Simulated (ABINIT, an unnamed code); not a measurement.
# Excitons of AgBr (Bromargyrite) on ever denser meshes, part 2 of 3

Aim: follow the lowest exciton of AgBr (Bromargyrite) as the mesh is refined.

ABINIT 10.8.3 and the unnamed code; PBE and many-body steps on it, plane waves. Known limits of the many-body steps: not at the basis limit; d shell near the gap, gap tends to lie low; no spin-orbit coupling; coarse k mesh; bindings not settled in the k mesh.

So far. Step 5 (Excitons): The lowest state lies at 3.061 eV, 0.408 eV under the direct gap. Step 6 (Triplet (no exchange term)): The lowest triplet lies at 3.044 eV; without spin-orbit coupling triplets are dark, so no spectrum is read.

### 7. Beyond Tamm-Dancoff

Level of this step: Bethe-Salpeter equation on PBE with a scissors shift, plane waves, norm-conserving pseudopotentials (ABINIT).

run.abi

```
acell 3*1.0 Angstrom
rprim 
  0.000000000000 2.887250000000 2.887250000000
  2.887250000000 0.000000000000 2.887250000000
  2.887250000000 2.887250000000 0.000000000000
ntypat 2
znucl 47 35
natom 2
typat 1 2
xred 
  0.000000000000 0.000000000000 0.000000000000
  0.500000000000 0.500000000000 0.500000000000
pp_dirpath "pseudos"
pseudos "Ag.upf, Br.upf"
ecut 37
ngkpt 4 4 4
nshiftk 1
shiftk 0 0 0
kptopt 1
chksymbreak 0
istwfk *1
occopt 1
irdwfk 1
optdriver 99
bs_calctype 1
mbpt_sciss 0.926 eV
bs_loband 6
nband 15
bs_exchange_term 1
bs_coulomb_term 11
bs_coupling 1
bs_algorithm 1
bs_freq_mesh 0 7 0.05 eV
zcut 0.15 eV
ecuteps 4
ecutwfn 18.5
inclvkb 2
irdscr 1
indata_prefix "in"
outdata_prefix "out"
tmpdata_prefix "tmp"
```

Launch:

```sh
$ OMP_NUM_THREADS=1 mpirun -n 4 abinit run.abi > log
```

Numbers of over 12 decimals in the logs are rounded to 6 here.

Output:

```text
.Version 10.8.3 of ABINIT. v10.8.2 released Aug 2026.

 Symmetries : space group Fm -3 m (#225); Bravais cF (face-center cubic)
[... echo of the input left out ...]
== DATASET  1 ==================================================================
-   mpi_nproc: 4, omp_nthreads: 1 (-1 if OMP is not activated)

--- !DatasetInfo
iteration_state: {dtset: 1, }
dimensions: {natom: 2, nkpt: 8, mband: 15, nsppol: 1, nspinor: 1, nspden: 1, mpw: 1243, }
cutoff_energies: {ecut:  18.5, pawecutdg:  -1.0, }
electrons: {nelect:   2.60000000E+01, charge:   0.00000000E+00, occopt:   1.00000000E+00, tsmear:   1.00000000E-02, }

 Exciton: Calculation of dielectric properties by solving the Bethe-Salpeter equation
 in frequency domain and reciprocal space on a transitions basis set.
 Based on a program developed by L. Reining, V. Olevano, F. Sottile,
 S. Albrecht, and G. Onida. Incorporated in ABINIT by M. Giantomassi.

.Using double precision arithmetic ; gwpc =  8

[... cell and pseudopotentials left out ...]
--------------------------------------------------------------------------------

 ==== K-mesh for the wavefunctions ====
 Number of points in the irreducible wedge :     8
[... list of points left out ...]
 Together with 48 symmetry operations and time-reversal symmetry
 yields    64 points in the full Brillouin Zone.

 ==== Q-mesh for the screening function ====
 Number of points in the irreducible wedge :     8
[... list of points left out ...]
 Together with 48 symmetry operations and time-reversal symmetry
 yields    64 points in the full Brillouin Zone.

 vcoul_init : cutoff-mode = AUXILIARY_FUNCTION
 q-points for optical limit:   1
     1)      0.000010    0.000020    0.000030
 setmesh: FFT mesh size selected  =    24x   24x   24
[...]
q = (  1.002704  0.000000  0.000000) [r.l.u.]
 q = (  0.000000  1.002704  0.000000) [r.l.u.]
 q = (  0.000000  0.000000  1.002704) [r.l.u.]
 q = (  0.000000  0.868367  0.868367) [r.l.u.]
 q = (  0.868367  0.000000  0.868367) [r.l.u.]
 q = (  0.868367  0.868367  0.000000) [r.l.u.]
 Number of electrons calculated from density =   25.9696; Expected =   26.0000
 average of density, n =  0.079944
 r_s =    1.4400
 omega_plasma =   27.2739 [eV]

. Writing resonant excitonic Hamiltonian on file out_BSR; file size=   0.01 [Gb].
. Writing coupling excitonic Hamiltonian on file out_BSC; file size=   0.01 [Gb].
. Direct diagonalization of the full excitonic Hamiltonian, Matrix size= 2048
. Using LAPACK sequential version to solve FHv = ev with H positive definite.
 First excitonic eigenvalue:    3.06 [eV].
 Last  excitonic eigenvalue:   13.22 [eV].

 GW  direct gap       3.47  0.00 [eV]
 EXC direct gap       3.06  0.00 [eV]
 EXC binding energy   0.41  0.00 [eV]

 Excitonic eigenvalues up to the GW energy gap [eV]
*** (  3.06  0.00)
*** (  3.06  0.00)
*** (  3.06  0.00)

 Macroscopic dielectric function:
 omega [eV] <KS_RPA_nlf>  <GW_RPA_nlf>  <BSE>
   0.0000   5.7648   0.0000   4.9110   0.0000   5.4098  -0.0000
   0.0500   5.7656   0.0046   4.9114   0.0023   5.4104   0.0036
   0.1000   5.7679   0.0092   4.9126   0.0046   5.4122   0.0072
[...]
0.4000   5.8140   0.0377   4.9356   0.0186   5.4481   0.0292
   0.4500   5.8273   0.0428   4.9421   0.0210   5.4584   0.0331

 Writing KS-RPA macroscopic dielectric function without local fields to file: out_RPA_NLF_MDF
 Writing GW-RPA macroscopic dielectric function without local fields to file: out_GW_NLF_MDF
 Writing EXC Macroscopic dielectric function to file: out_EXC_MDF

== END DATASET(S) ==============================================================
================================================================================

 -outvars: echo values of variables after computation  --------
           etotal      0.0000000000E+00
            nband          15
             nkpt           8
          spgroup         225
 [... the other variables as echoed above ...]

 Calculation completed.
```

Hardware: 4 MPI ranks of Arm Neoverse V2, shared host.

Numbers from this step:

```yaml
direct_gap_of_the_transition_levels: 3.470 eV
transitions_in_the_window: 1024
lowest_state: 3.06 eV
binding_of_the_lowest_state_below_the_direct_gap: 0.4097 eV
coulomb_term_of_one_mesh_cell: 0.4176 eV
```

The binding is 0.98 times the screened Coulomb term of one mesh cell (0.42 eV), so it is not shown settled.

The lowest state lies at 3.060 eV, 0.410 eV under the direct gap.

### 8. Dielectric constant by perturbation theory

This step: unnamed code; DFT, PBE, linear response to an electric field, plane waves, PAW.

ε∞ sets how strongly the crystal screens. Perturbation theory gives it with local fields and without a sum over empty bands.

input.yaml

```yaml
crystal:
  lattice:
    - [0.0, 2.88725, 2.88725]
    - [2.88725, 0.0, 2.88725]
    - [2.88725, 2.88725, 0.0]
  atoms:
    - { symbol: Ag, position: [0.0, 0.0, 0.0] }
    - { symbol: Br, position: [0.5, 0.5, 0.5] }
kpoints:
  mp_grid: { grid: [6, 6, 6] }
hamiltonian:
  xc: pbe
scf:
  occupations: { method: fixed }
dielectric: {}
```

Launch:

```sh
$ dft run input.yaml --threads 4 --pin off --max-ram 14745MiB --backend cpu --events-out ev --progress --plain --runs-dir out
```

Output:

```text
Engine: dft, aarch64-unknown-linux-gnu
Pseudopotentials: kind: paw
Pseudopotential: Ag, paw, valence charge 19, recommended cutoff 420 eV (normal), Ag.paw
Pseudopotential: Br, paw, valence charge 7, recommended cutoff 420 eV (normal), Br.paw
Functional definition: PBE
  parameter kappa = 0.804
  parameter beta = 0.066725
  exchange = pbe_x(kappa = kappa, mu = beta*pi^2/3)
  correlation = pbe_c(beta = beta)
[...]
site 0:
         1.52856   -0.00000    0.00000
         0.00000    1.52856    0.00000
         0.00000    0.00000    1.52856
    site 1:
        -1.52856    0.00000   -0.00000
        -0.00000   -1.52856   -0.00000
        -0.00000   -0.00000   -1.52856
  Z* charge neutrality: 1.603e-4 e pre-enforcement
  solved inside a basis spanned on kpoints, on 6×6×6 k-points, its susceptibility summed on 10×10×10: ε∞ is read to err by 1.6e-2, Z* by 2.0e-2 e (field_mesh: kpoints solves on kpoints); Z* is corrected for what the basis lacks
[key lines of the parts left out:]
SCF converged after 7 iterations
Free energy (F): -10374.357675 eV
Fermi energy:    7.910766 eV
```

It took 6.2 s on 4 threads; peak memory 0.43 GiB.

The field response gives a mean ε∞ of 6.06, which the model screening below takes as its input.

### 9. Model screening

This step: ABINIT 10.8.3; Bethe-Salpeter equation on PBE with a scissors shift, plane waves, norm-conserving pseudopotentials.

run.abi, as its differences from that of step 7:

```diff
@@ -29,6 +29,6 @@
 bs_exchange_term 1
-bs_coulomb_term 11
-bs_coupling 1
-bs_algorithm 1
-bs_freq_mesh 0 7 0.05 eV
+bs_coulomb_term 21
+bs_coupling 0
+bs_algorithm 2
+bs_freq_mesh 0 9 0.05 eV
 zcut 0.15 eV
@@ -37,3 +37,6 @@
 inclvkb 2
-irdscr 1
+mdf_epsinf 6.06
+irdden 1
+bs_haydock_niter 300
+bs_haydock_tol -0.02 0
 indata_prefix "in"
```

Launch:

```sh
$ OMP_NUM_THREADS=1 mpirun -n 4 abinit run.abi > log
```

Output:

```text
.Version 10.8.3 of ABINIT. v10.8.2 released Aug 2026.

 Symmetries : space group Fm -3 m (#225); Bravais cF (face-center cubic)
[... echo of the input left out ...]
== DATASET  1 ==================================================================
-   mpi_nproc: 4, omp_nthreads: 1 (-1 if OMP is not activated)

--- !DatasetInfo
iteration_state: {dtset: 1, }
dimensions: {natom: 2, nkpt: 8, mband: 15, nsppol: 1, nspinor: 1, nspden: 1, mpw: 1243, }
cutoff_energies: {ecut:  18.5, pawecutdg:  -1.0, }
[...]
0.0500   5.7656   0.0046   4.9114   0.0023   5.4678   0.0036
   0.1000   5.7679   0.0092   4.9126   0.0046   5.4696   0.0072
[...]
0.4000   5.8140   0.0377   4.9356   0.0186   5.5058   0.0294
   0.4500   5.8273   0.0428   4.9421   0.0210   5.5162   0.0333

== END DATASET(S) ==============================================================
================================================================================

 -outvars: echo values of variables after computation  --------
           etotal      0.0000000000E+00
            nband          15
             nkpt           8
          spgroup         225
 [... the other variables as echoed above ...]

 Calculation completed.
```

Hardware: 4 MPI ranks.

Numbers from this step:

```
direct gap of the transition levels : 3.470 eV
transitions in the window           : 1024
Coulomb term of one mesh cell       : 0.4640 eV
```

### 10. Empty states on the mesh, 6×6×6 mesh, 27 bands

This step: DFT, PBE, plane waves, norm-conserving pseudopotentials.

run.abi

```
acell 3*1.0 Angstrom
rprim 
  0.000000000000 2.887250000000 2.887250000000
  2.887250000000 0.000000000000 2.887250000000
  2.887250000000 2.887250000000 0.000000000000
ntypat 2
znucl 47 35
natom 2
typat 1 2
xred 
  0.000000000000 0.000000000000 0.000000000000
  0.500000000000 0.500000000000 0.500000000000
pp_dirpath "pseudos"
pseudos "Ag.upf, Br.upf"
ecut 37
ngkpt 6 6 6
nshiftk 1
shiftk 0.11 0.21 0.31
kptopt 3
chksymbreak 0
iscf -2
irdden 1
istwfk *1
nband 27
nbdbuf 4
tolwfr 1e-09
nstep 60
prtvol 0
indata_prefix "in"
outdata_prefix "out"
tmpdata_prefix "tmp"
```

Output:

```text
.Version 10.8.3 of ABINIT. v10.8.2 released Aug 2026.

 Symmetries : space group Fm -3 m (#225); Bravais cF (face-center cubic)
[... echo of the input left out ...]
== DATASET  1 ==================================================================
-   mpi_nproc: 4, omp_nthreads: 1 (-1 if OMP is not activated)

--- !DatasetInfo
iteration_state: {dtset: 1, }
dimensions: {natom: 2, nkpt: 216, mband: 27, nsppol: 1, nspinor: 1, nspden: 1, mpw: 3515, }
cutoff_energies: {ecut:  37.0, pawecutdg:  -1.0, }
[...]
0.07137    0.07155    0.10146    0.10312    0.10621    0.20109    0.52723    0.53322
   0.53592    0.58281    0.59142    0.60154    0.60863    0.65306    0.66761    0.81303
   1.07084    1.07624    1.07901
 prteigrs : prtvol=0 or 1, do not print more k-points.

== END DATASET(S) ==============================================================
================================================================================

 -outvars: echo values of variables after computation  --------
            nband          27
             nkpt         216
          spgroup         225
 [... the other variables as echoed above ...]

 Calculation completed.
```

Numbers from this step:

* gap: 0.8234 eV
* k of the valence top: -0.4817, -0.465, -0.4483
* k of the conduction bottom: 0.0183, 0.035, 0.0517
* least direct gap: 2.582 eV
* k points computed: 216
* lowest point of the top converged band, above the valence top: 13.52 eV

On this mesh the gap is 0.823 eV.

### 11. Denser, shifted k mesh (6×6×6)

This step: Bethe-Salpeter equation on PBE with a scissors shift, plane waves, norm-conserving pseudopotentials.

run.abi, as its differences from that of step 10:

```diff
@@ -20,10 +20,23 @@
 chksymbreak 0
-iscf -2
+istwfk *1
+occopt 1
+irdwfk 1
+optdriver 99
+bs_calctype 1
+mbpt_sciss 0.926 eV
+bs_loband 6
+nband 15
+bs_exchange_term 1
+bs_coulomb_term 21
+bs_coupling 0
+bs_algorithm 2
+bs_freq_mesh 0 10 0.1 eV
+zcut 0.15 eV
+ecuteps 3
+ecutwfn 18.5
+inclvkb 2
+mdf_epsinf 6.06
 irdden 1
-istwfk *1
-nband 27
-nbdbuf 4
-tolwfr 1e-09
-nstep 60
-prtvol 0
+bs_haydock_niter 300
+bs_haydock_tol -0.02 0
 indata_prefix "in"
```

Output:

```text
.Version 10.8.3 of ABINIT. v10.8.2 released Aug 2026.

 Symmetries : space group Fm -3 m (#225); Bravais cF (face-center cubic)
[... echo of the input left out ...]
== DATASET  1 ==================================================================
-   mpi_nproc: 4, omp_nthreads: 1 (-1 if OMP is not activated)

--- !DatasetInfo
iteration_state: {dtset: 1, }
dimensions: {natom: 2, nkpt: 216, mband: 15, nsppol: 1, nspinor: 1, nspden: 1, mpw: 1253, }
cutoff_energies: {ecut:  18.5, pawecutdg:  -1.0, }
[...]
0.1000   5.0036   0.0061   4.3457   0.0033   4.8371   0.0051
   0.2000   5.0097   0.0122   4.3489   0.0066   4.8421   0.0102
[...]
0.8000   5.1364   0.0533   4.4162   0.0277   4.9472   0.0437
   0.9000   5.1743   0.0615   4.4359   0.0316   4.9783   0.0501

== END DATASET(S) ==============================================================
================================================================================

 -outvars: echo values of variables after computation  --------
           etotal      0.0000000000E+00
            nband          15
             nkpt         216
          spgroup         225
 [... the other variables as echoed above ...]

 Calculation completed.
```

This step gave:

| Quantity | Value |
| --- | --- |
| direct gap of the transition levels | 3.507 eV |
| transitions in the window | 3456 |
| Coulomb term of one mesh cell | 0.3094 eV |

Mean over the three Cartesian directions of q; broadening 0.15 eV; transition window only. Limits: finite bands, cutoff and mesh; d shell near the gap, gap tends to lie low; no spin-orbit coupling; exciton not shown settled in the k mesh. ε₂ against photon energy; read off at these points:

```csv
photon energy (eV),BSE,no electron-hole interaction,"Kohn-Sham, no shift"
0.00,0,0,0
0.30,0.0153,0.00987,0.0184
0.50,0.0261,0.0167,0.0313
0.80,0.0435,0.0276,0.0530
1.10,0.0640,0.0398,0.0795
1.40,0.0895,0.0542,0.115
1.60,0.111,0.0656,0.147
1.90,0.153,0.0865,0.223
2.20,0.219,0.115,0.391
2.40,0.288,0.141,0.718
2.70,0.488,0.199,1.82
3.00,1.18,0.311,2.58
3.20,2.85,0.483,2.99
3.50,3.72,1.49,3.98
3.80,5.08,2.10,6.04
4.10,6.57,2.97,8.30
4.30,8.20,3.40,9.81
4.60,10.9,4.65,10.2
4.70,11.9,5.72,9.86
4.90,10.8,7.44,8.29
5.10,8.98,8.85,6.16
5.40,6.41,10.4,4.29
5.70,4.15,9.31,4.51
5.90,3.41,7.67,4.07
6.20,3.71,4.79,3.44
6.50,3.40,4.45,3.94
6.80,2.86,4.18,3.68
7.00,3.20,3.56,3.30
7.30,2.92,3.71,3.14
7.60,2.46,3.93,2.69
7.80,2.42,3.53,2.62
8.10,2.35,3.14,2.31
8.40,2.21,3.03,2.15
8.60,1.98,2.57,1.94
8.90,1.73,2.40,1.71
9.20,1.45,2.20,1.50
9.50,1.39,1.96,1.58
9.70,1.37,1.83,1.62
10.00,1.54,1.56,1.25
```

### 12. Empty states on the mesh, 8×8×8 mesh, 27 bands

This step: DFT, PBE, plane waves, norm-conserving pseudopotentials.

run.abi

```
acell 3*1.0 Angstrom
rprim 
  0.000000000000 2.887250000000 2.887250000000
  2.887250000000 0.000000000000 2.887250000000
  2.887250000000 2.887250000000 0.000000000000
ntypat 2
znucl 47 35
natom 2
typat 1 2
xred 
  0.000000000000 0.000000000000 0.000000000000
  0.500000000000 0.500000000000 0.500000000000
pp_dirpath "pseudos"
pseudos "Ag.upf, Br.upf"
ecut 37
ngkpt 8 8 8
nshiftk 1
shiftk 0.11 0.21 0.31
kptopt 3
chksymbreak 0
iscf -2
irdden 1
istwfk *1
nband 27
nbdbuf 4
tolwfr 1e-09
nstep 60
prtvol 0
indata_prefix "in"
outdata_prefix "out"
tmpdata_prefix "tmp"
```

Output:

```text
.Version 10.8.3 of ABINIT. v10.8.2 released Aug 2026.

 Symmetries : space group Fm -3 m (#225); Bravais cF (face-center cubic)
[... echo of the input left out ...]
== DATASET  1 ==================================================================
-   mpi_nproc: 4, omp_nthreads: 1 (-1 if OMP is not activated)

--- !DatasetInfo
iteration_state: {dtset: 1, }
dimensions: {natom: 2, nkpt: 512, mband: 27, nsppol: 1, nspinor: 1, nspden: 1, mpw: 3516, }
cutoff_energies: {ecut:  37.0, pawecutdg:  -1.0, }
[...]
0.07135    0.07145    0.10196    0.10293    0.10477    0.19899    0.53079    0.53459
   0.53609    0.58853    0.58999    0.60188    0.60583    0.65106    0.66057    0.81070
   1.07666    1.07971    1.08122
 prteigrs : prtvol=0 or 1, do not print more k-points.

== END DATASET(S) ==============================================================
================================================================================

 -outvars: echo values of variables after computation  --------
            nband          27
             nkpt         512
          spgroup         225
 [... the other variables as echoed above ...]

 Calculation completed.
```

Numbers from this step:

* gap: 0.7603 eV
* k of the valence top: -0.4862, -0.4737, -0.4612
* k of the conduction bottom: 0.0138, 0.0263, 0.0388
* least direct gap: 2.564 eV
* k points computed: 512
* lowest point of the top converged band, above the valence top: 13.32 eV

On this mesh the gap is 0.760 eV.

### 13. Denser, shifted k mesh (8×8×8)

This step: Bethe-Salpeter equation on PBE with a scissors shift, plane waves, norm-conserving pseudopotentials.

run.abi, as its differences from that of step 12:

```diff
@@ -20,10 +20,23 @@
 chksymbreak 0
-iscf -2
+istwfk *1
+occopt 1
+irdwfk 1
+optdriver 99
+bs_calctype 1
+mbpt_sciss 0.926 eV
+bs_loband 8
+nband 15
+bs_exchange_term 1
+bs_coulomb_term 21
+bs_coupling 0
+bs_algorithm 2
+bs_freq_mesh 0 9 0.05 eV
+zcut 0.15 eV
+ecuteps 3
+ecutwfn 18.5
+inclvkb 2
+mdf_epsinf 6.06
 irdden 1
-istwfk *1
-nband 27
-nbdbuf 4
-tolwfr 1e-09
-nstep 60
-prtvol 0
+bs_haydock_niter 300
+bs_haydock_tol -0.02 0
 indata_prefix "in"
```

Output:

```text
.Version 10.8.3 of ABINIT. v10.8.2 released Aug 2026.

 Symmetries : space group Fm -3 m (#225); Bravais cF (face-center cubic)
[... echo of the input left out ...]
== DATASET  1 ==================================================================
-   mpi_nproc: 4, omp_nthreads: 1 (-1 if OMP is not activated)

--- !DatasetInfo
iteration_state: {dtset: 1, }
dimensions: {natom: 2, nkpt: 512, mband: 15, nsppol: 1, nspinor: 1, nspden: 1, mpw: 1254, }
cutoff_energies: {ecut:  18.5, pawecutdg:  -1.0, }
[...]
0.0500   4.6855   0.0029   4.0703   0.0015   4.5164   0.0024
   0.1000   4.6869   0.0057   4.0711   0.0031   4.5175   0.0047
[...]
0.4000   4.7157   0.0234   4.0866   0.0125   4.5412   0.0192
   0.4500   4.7240   0.0265   4.0911   0.0142   4.5480   0.0217

== END DATASET(S) ==============================================================
================================================================================

 -outvars: echo values of variables after computation  --------
           etotal      0.0000000000E+00
            nband          15
             nkpt         512
          spgroup         225
 [... the other variables as echoed above ...]

 Calculation completed.
```

This step gave:

```
direct gap of the transition levels : 3.489 eV
transitions in the window           : 6144
Coulomb term of one mesh cell       : 0.2320 eV
```

Mean over the three Cartesian directions of q; broadening 0.15 eV; transition window only. Limits: finite bands, cutoff and mesh; d shell near the gap, gap tends to lie low; no spin-orbit coupling; exciton not shown settled in the k mesh. ε₂ against photon energy; read off at these points:

```csv
photon energy (eV),BSE,no electron-hole interaction,"Kohn-Sham, no shift"
0.000,0,0,0
0.250,0.0119,0.00777,0.0144
0.500,0.0242,0.0158,0.0296
0.750,0.0376,0.0243,0.0464
1.000,0.0527,0.0336,0.0660
1.250,0.0704,0.0441,0.0901
1.500,0.0921,0.0563,0.122
1.750,0.120,0.0711,0.168
2.000,0.157,0.0895,0.242
2.250,0.212,0.114,0.398
2.500,0.299,0.147,0.930
2.750,0.463,0.197,1.74
3.000,0.894,0.286,2.45
3.250,2.56,0.496,2.95
3.500,3.89,1.23,3.35
3.750,4.79,1.98,5.15
4.000,5.12,2.70,7.76
4.250,7.04,3.04,9.35
4.500,10.6,3.68,10.4
4.600,11.4,4.35,10.6
4.700,12.1,5.48,10.1
4.750,11.7,6.13,9.73
5.000,9.74,8.52,6.29
5.250,7.97,9.62,4.44
5.500,5.22,10.6,4.64
5.750,3.43,8.85,4.57
6.000,3.46,5.38,3.92
6.250,3.73,4.49,3.70
6.500,3.50,4.67,3.37
6.750,2.94,4.48,2.73
7.000,2.70,3.80,2.10
7.250,2.18,3.67,1.83
7.500,1.80,3.15,2.10
7.750,1.53,2.58,2.28
8.000,1.67,1.97,2.21
8.250,1.87,1.88,2.03
8.500,1.78,2.15,1.63
8.750,1.59,2.28,1.36
9.000,1.34,2.20,1.23
```

(Part 2 of 3 ends here.)

[Paths, hosts, dates, memory and timing lines, banners, echoed tables and standing remarks are left out of the program output.]

[Logs are printed without paths, hosts, clocks, repeated set-up lines and the standing remarks that a program may print on its own settings, such as how far it seeks lower states.]

[Runs of the session that timed out or met a known fault of the program may be left out.]

[Hosts, paths, dates, database ids (printed as entryN), source tags and the programs' standing remarks are cut or masked in the printed files.]

[G0W0 gaps are taken among the corrected bands and points alone; a level outside them can change the order at an edge.]

[Where the unnamed code stands beside ABINIT at settings called matched, ABINIT's density can come from a denser mesh and the files from another edition; pairs whose starting gaps differed by over 0.03 eV were left out, so agreement reads better than it is.]
